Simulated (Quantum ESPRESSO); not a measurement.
# NiPSe3: parallel and opposed starts

A self-consistent run ends on one state, which hangs on the start. Several orders of NiPSe3 are started in Quantum ESPRESSO and their energies compared.

Program: Quantum ESPRESSO 7.5. Level of theory: PBE with U = 6 eV on Ni d (ortho-atomic projectors); plane waves with GBRV 1.5 PBE potentials, no spin-orbit coupling. Results are calculated unless marked as measured.

### 1. The structure

It takes space group C2/m (No. 12, monoclinic). The conventional cell has a = 6.160 Å, b = 10.677 Å, c = 6.932 Å, α = 90.00°, β = 107.18°, γ = 90.00°. Nearest to Ni lie 6 Se at 2.50 to 2.51 Å. Nearest to P lie 1 P at 2.24 Å and 3 Se at 2.25 Å. Nearest to Se lie 1 P at 2.25 Å and 2 Ni at 2.50 Å. Nearest to Se lie 1 P at 2.25 Å and 2 Ni at 2.50 to 2.51 Å. Farther neighbours and most contacts between anions are not listed.

The cell comes from Materials Project 2023-11-01, a database of computed structures, and need not be the stable phase.

### 2. Start 1: ferro ++

The signs are those of the starting moments on the seeded atoms, the atoms that are given a moment.

File pw.in:

```
&CONTROL
  calculation = 'scf'
  prefix = 'pwscf'
  outdir = './tmp'
  pseudo_dir = './pseudo'
  disk_io = 'nowf'
/
&SYSTEM
  ibrav = 0
  celldm(1) = 8
  nat = 10
  ntyp = 3
  ecutwfc = 40
  ecutrho = 280
  nbnd = 57
  occupations = 'smearing'
  smearing = 'fd'
  degauss = 0.00367493
  nspin = 2
  starting_magnetization(1) = 0.1111
  starting_magnetization(2) = 0
  starting_magnetization(3) = 0
/
&ELECTRONS
  conv_thr = 2d-08
  electron_maxstep = 150
  mixing_beta = 0.3
/
ATOMIC_SPECIES
Ni     58.6934 ni_pbe_v1.4.uspp.F.UPF
P      30.9738 p_pbe_v1.5.uspp.F.UPF
Se     78.9710 se_pbe_v1.uspp.F.UPF
CELL_PARAMETERS alat
   0.7275873130345   -1.2610132980997    0.0000000000000
   0.7275873130345    1.2610132980997    0.0000000000000
  -0.4836572129840    0.0000000000000    1.5644662278394
ATOMIC_POSITIONS crystal
Ni      0.3333510000    0.6666490000    0.0000000000
Ni      0.6666490000    0.3333510000    0.0000000000
P       0.9435870000    0.9435870000    0.8307960000
P       0.0564130000    0.0564130000    0.1692040000
Se      0.2815500000    0.2815500000    0.7688510000
Se      0.7184500000    0.7184500000    0.2311490000
Se      0.9227560000    0.5644540000    0.7689520000
Se      0.5644540000    0.9227560000    0.7689520000
Se      0.0772440000    0.4355460000    0.2310480000
Se      0.4355460000    0.0772440000    0.2310480000
K_POINTS automatic
6 6 6 0 0 0
HUBBARD {ortho-atomic}
U Ni-3d 6.0000
```

Command:

```console
$ OMP_NUM_THREADS=1 mpirun -n 4 pw.x -nk 4 -in pw.in > pw.out
```

The program printed:

```text
Program PWSCF v.7.5 starts

     Message from routine setup:
     using ibrav=0 with symmetry is DISCOURAGED, use correct ibrav instead

     K-points division:     npool     =       4
     Subspace diagonalization in iterative solution of the eigenvalue problem:

     G-vector sticks info
     --------------------
     sticks:   dense  smooth     PW     G-vecs:    dense   smooth      PW
     Sum        2603    1503    451               116123    50317    8517

     Using Slab Decomposition

     bravais-lattice index     =            0
     lattice parameter (alat)  =       8.0000  a.u.
     unit-cell volume          =    1469.8429 (a.u.)^3
     number of atoms/cell      =           10
     number of atomic types    =            3
     number of electrons       =        82.00
     number of Kohn-Sham states=           57
     kinetic-energy cutoff     =      40.0000  Ry
     charge density cutoff     =     280.0000  Ry
     scf convergence threshold =      2.0E-08
     mixing beta               =       0.3000
     number of iterations used =            8  plain     mixing
     Exchange-correlation= SLA  PW   PBE  PBE
                           (   1   4   3   4   0   0   0)
     Hubbard projectors: ortho-atomic
     Hubbard parameters of DFT+U (Dudarev formulation) in eV:
     U(Ni-3d) =  6.0000

     Internal variables: lda_plus_u =T, lda_plus_u_kind = 0

     Internal variables: orbital_resolved =F, hub_pot_fix =F, apply_U = F

     celldm(1)=   8.000000  celldm(2)=   0.000000  celldm(3)=   0.000000
     celldm(4)=   0.000000  celldm(5)=   0.000000  celldm(6)=   0.000000

     crystal axes: (cart. coord. in units of alat)
               a(1) = (   0.727587  -1.261013   0.000000 )
               a(2) = (   0.727587   1.261013   0.000000 )
               a(3) = (  -0.483657   0.000000   1.564466 )

     reciprocal axes: (cart. coord. in units 2 pi/alat)
               b(1) = (  0.687203 -0.396507  0.212450 )
               b(2) = (  0.687203  0.396507  0.212450 )
               b(3) = ( -0.000000  0.000000  0.639196 )

     PseudoPot. # 1 for Ni read from file:
     ni_pbe_v1.4.uspp.F.UPF
     Pseudo is Ultrasoft + core correction, Zval = 18.0
     Generated by new atomic code, or converted to UPF format
     Using radial grid of  865 points,  6 beta functions with:
                l(1) =   0
                l(2) =   0
                l(3) =   1
                l(4) =   1
                l(5) =   2
                l(6) =   2
     Q(r) pseudized with 10 coefficients,  rinner =    0.980   0.980   0.980
                                                       0.980   0.980

     PseudoPot. # 2 for P  read from file:
     p_pbe_v1.5.uspp.F.UPF
     Pseudo is Ultrasoft + core correction, Zval =  5.0
     Generated by new atomic code, or converted to UPF format
     Using radial grid of  903 points,  6 beta functions with:
                l(1) =   0
                l(2) =   0
                l(3) =   1
                l(4) =   1
                l(5) =   2
                l(6) =   2
     Q(r) pseudized with  8 coefficients,  rinner =    1.300   1.300   1.300
                                                       1.300   1.300

     PseudoPot. # 3 for Se read from file:
     se_pbe_v1.uspp.F.UPF
     Pseudo is Ultrasoft + core correction, Zval =  6.0
     Generated by new atomic code, or converted to UPF format
     Using radial grid of  877 points,  6 beta functions with:
                l(1) =   0
                l(2) =   0
                l(3) =   1
                l(4) =   1
                l(5) =   2
                l(6) =   2
     Q(r) pseudized with  8 coefficients,  rinner =    1.300   1.300   1.300
                                                       1.300   1.300

     atomic species   valence    mass     pseudopotential
     Ni               18.00    58.69340     Ni( 1.00)
     P                 5.00    30.97380     P ( 1.00)
     Se                6.00    78.97100     Se( 1.00)

     Starting magnetic structure
     atomic species   magnetization
     Ni              0.111
     P               0.000
     Se              0.000

      4 Sym. Ops., with inversion, found

   Cartesian axes

     site n.     atom                  positions (alat units)
         1        Ni     tau(   1) = (   0.7275873   0.4202932   0.0000000  )
         2        Ni     tau(   2) = (   0.7275873  -0.4202932   0.0000000  )
         3        P      tau(   3) = (   0.9712634   0.0000000   1.2997523  )
         4        P      tau(   4) = (   0.0002540  -0.0000000   0.2647139  )
         5        Se     tau(   5) = (   0.0378441   0.0000000   1.2028414  )
         6        Se     tau(   6) = (   0.9336733   0.0000000   0.3616248  )
         7        Se     tau(   7) = (   0.7101659  -0.4518236   1.2029994  )
         8        Se     tau(   8) = (   0.7101659   0.4518236   1.2029994  )
         9        Se     tau(   9) = (   0.2613515   0.4518236   0.3614668  )
        10        Se     tau(  10) = (   0.2613515  -0.4518236   0.3614668  )

     number of k points=    68  Fermi-Dirac smearing, width (Ry)=  0.0037
                       cart. coord. in units 2pi/alat
        k(    1) = (   0.0000000   0.0000000   0.0000000), wk =   0.0046296
        k(    2) = (   0.0000000   0.0000000   0.1065326), wk =   0.0092593
        k(    3) = (   0.0000000   0.0000000   0.2130652), wk =   0.0092593
        k(    4) = (   0.0000000   0.0000000  -0.3195978), wk =   0.0046296
        k(    5) = (   0.1145338   0.0660844   0.0354083), wk =   0.0185185
        [... 63 further k-points ...]

     Dense  grid:   116123 G-vectors     FFT dimensions: (  64,  64,  72)

     Smooth grid:    50317 G-vectors     FFT dimensions: (  48,  48,  54)

     Check: negative core charge=   -0.000002
     Generating pointlists ...
     new r_m :   0.2437 (alat units)  1.9496 (a.u.) for type    1
     new r_m :   0.2184 (alat units)  1.7471 (a.u.) for type    2
     new r_m :   0.2189 (alat units)  1.7512 (a.u.) for type    3

     Initial potential from superposition of free atoms

     starting charge      77.9993, renormalised to      82.0000

     STARTING HUBBARD OCCUPATIONS:

     =================== HUBBARD OCCUPATIONS ===================
     ------------------------ ATOM    1 ------------------------
     Tr[ns(  1)] (up, down, total) =   5.00000  3.00000  8.00000
     Atomic magnetic moment for atom   1 =   2.00000
     [... lines left out ...]
     ------------------------ ATOM    2 ------------------------
     Tr[ns(  2)] (up, down, total) =   5.00000  3.00000  8.00000
     Atomic magnetic moment for atom   2 =   2.00000
     [... lines left out ...]
     Number of occupied Hubbard levels =   16.0000

     Atomic wfc used for Hubbard projectors are orthogonalized

     Starting wfcs are   58 randomized atomic wfcs

     Self-consistent Calculation

     iteration #  1     ecut=    40.00 Ry     beta= 0.30
     Davidson diagonalization with overlap
     ethr =  1.00E-02,  avg # of iterations =  4.5

     =================== HUBBARD OCCUPATIONS ===================
     ------------------------ ATOM    1 ------------------------
     Tr[ns(  1)] (up, down, total) =   4.40636  0.83569  5.24205
     Atomic magnetic moment for atom   1 =   3.57068
     [... lines left out ...]
     ------------------------ ATOM    2 ------------------------
     Tr[ns(  2)] (up, down, total) =   4.40636  0.83569  5.24205
     Atomic magnetic moment for atom   2 =   3.57068
     [... lines left out ...]
     Number of occupied Hubbard levels =   10.4841

     total energy              =    -969.90013125 Ry
     estimated scf accuracy    <      26.60677420 Ry

     total magnetization       =     7.55 Bohr mag/cell
     absolute magnetization    =     7.85 Bohr mag/cell

     iteration #  2     ecut=    40.00 Ry     beta= 0.30
     Davidson diagonalization with overlap
     ethr =  1.00E-02,  avg # of iterations =  3.0

     total energy              =    -977.31919442 Ry
     estimated scf accuracy    <      27.07952047 Ry

     total magnetization       =     0.49 Bohr mag/cell
     absolute magnetization    =     0.51 Bohr mag/cell

     iteration #  3     ecut=    40.00 Ry     beta= 0.30
     Davidson diagonalization with overlap
     ethr =  1.00E-02,  avg # of iterations =  2.0

     total energy              =    -978.07539426 Ry
     estimated scf accuracy    <       4.58747482 Ry

     total magnetization       =     2.42 Bohr mag/cell
     absolute magnetization    =     2.49 Bohr mag/cell

     [... further iterations left out ...]

     iteration # 18     ecut=    40.00 Ry     beta= 0.30
     Davidson diagonalization with overlap
     ethr =  8.67E-11,  avg # of iterations =  3.7

     total energy              =    -978.99867740 Ry
     estimated scf accuracy    <       0.00000012 Ry

     total magnetization       =     4.00 Bohr mag/cell
     absolute magnetization    =     4.15 Bohr mag/cell

     iteration # 19     ecut=    40.00 Ry     beta= 0.30
     Davidson diagonalization with overlap
     ethr =  8.67E-11,  avg # of iterations =  2.0

     total energy              =    -978.99867759 Ry
     estimated scf accuracy    <       0.00000006 Ry

     total magnetization       =     4.00 Bohr mag/cell
     absolute magnetization    =     4.15 Bohr mag/cell

     iteration # 20     ecut=    40.00 Ry     beta= 0.30
     Davidson diagonalization with overlap
     ethr =  6.71E-11,  avg # of iterations =  1.5

     total energy              =    -978.99867768 Ry
     estimated scf accuracy    <       0.00000002 Ry

     total magnetization       =     4.00 Bohr mag/cell
     absolute magnetization    =     4.15 Bohr mag/cell

     iteration # 21     ecut=    40.00 Ry     beta= 0.30
     Davidson diagonalization with overlap
     ethr =  2.85E-11,  avg # of iterations =  2.1

     Magnetic moment per site  (integrated on atomic sphere of radius R)
     atom   1 (R=0.244)  charge= 16.5413  magn=  1.4318
     atom   2 (R=0.244)  charge= 16.5413  magn=  1.4318
     atom   3 (R=0.218)  charge=  2.5201  magn=  0.0242
     atom   4 (R=0.218)  charge=  2.5201  magn=  0.0242
     atom   5 (R=0.219)  charge=  3.0026  magn=  0.0836
     atom   6 (R=0.219)  charge=  3.0026  magn=  0.0836
     atom   7 (R=0.219)  charge=  3.0017  magn=  0.0838
     atom   8 (R=0.219)  charge=  3.0017  magn=  0.0838
     atom   9 (R=0.219)  charge=  3.0017  magn=  0.0838
     atom  10 (R=0.219)  charge=  3.0017  magn=  0.0838

     End of self-consistent calculation

     =================== HUBBARD OCCUPATIONS ===================
     ------------------------ ATOM    1 ------------------------
     Tr[ns(  1)] (up, down, total) =   4.94229  3.52560  8.46789
     Atomic magnetic moment for atom   1 =   1.41669
     [... lines left out ...]
     ------------------------ ATOM    2 ------------------------
     Tr[ns(  2)] (up, down, total) =   4.94229  3.52560  8.46789
     Atomic magnetic moment for atom   2 =   1.41669
     [... lines left out ...]
     Number of occupied Hubbard levels =   16.9358

     Number of k-points >= 100: set verbosity='high' to print the bands.

     the Fermi energy is     7.2496 ev

!    total energy              =    -978.99867777 Ry
     estimated scf accuracy    <       0.00000001 Ry
     smearing contrib. (-TS)   =      -0.00001452 Ry
     internal energy E=F+TS    =    -978.99866324 Ry

     The total energy is F=E-TS. E is the sum of the following terms:
     one-electron contribution =    -802.65450630 Ry
     hartree contribution      =     433.50686894 Ry
     xc contribution           =    -261.38446654 Ry
     ewald contribution        =    -348.70158704 Ry
     Hubbard energy            =       0.23502770 Ry

     total magnetization       =     4.00 Bohr mag/cell
     absolute magnetization    =     4.15 Bohr mag/cell

     convergence has been achieved in  21 iterations

=------------------------------------------------------------------------------=
   JOB DONE.
=------------------------------------------------------------------------------=
```

Run time: 11 min. Hardware: 4 MPI ranks of Arm Neoverse V1, shared host; peak memory 1.8 GiB.

Spin moment in the atom's sphere by atom:

| atom | spin moment in the atom's sphere (μB) |
| --- | --- |
| Ni1 | 1.43 |
| Ni2 | 1.43 |
| P3 | 0.02 |
| P4 | 0.02 |
| Se5 | 0.08 |
| Se6 | 0.08 |
| Se7 | 0.08 |
| Se8 | 0.08 |
| Se9 | 0.08 |
| Se10 | 0.08 |

This step gave:

```yaml
smearing_term_ts: 1.98e-4 eV
magnetization: 3.999 μB
absolute_magnetization: 4.15 μB
final_state: ferromagnetic
```

[end of part 1 of 2]

[Logs and program files are shortened in this print: banners, set-up blocks, solver, clock and traceback lines can be left out without a mark of their own.]

[Logs are printed without paths, hosts, clocks, repeated set-up lines and the standing remarks that a program may print on its own settings, such as how far it seeks lower states.]

[Hosts, paths, dates, database ids (printed as entryN), source tags and the programs' standing remarks are cut or masked in the printed files.]

[Where a cell is said to come from a database of computed structures, the database is the Materials Project.]
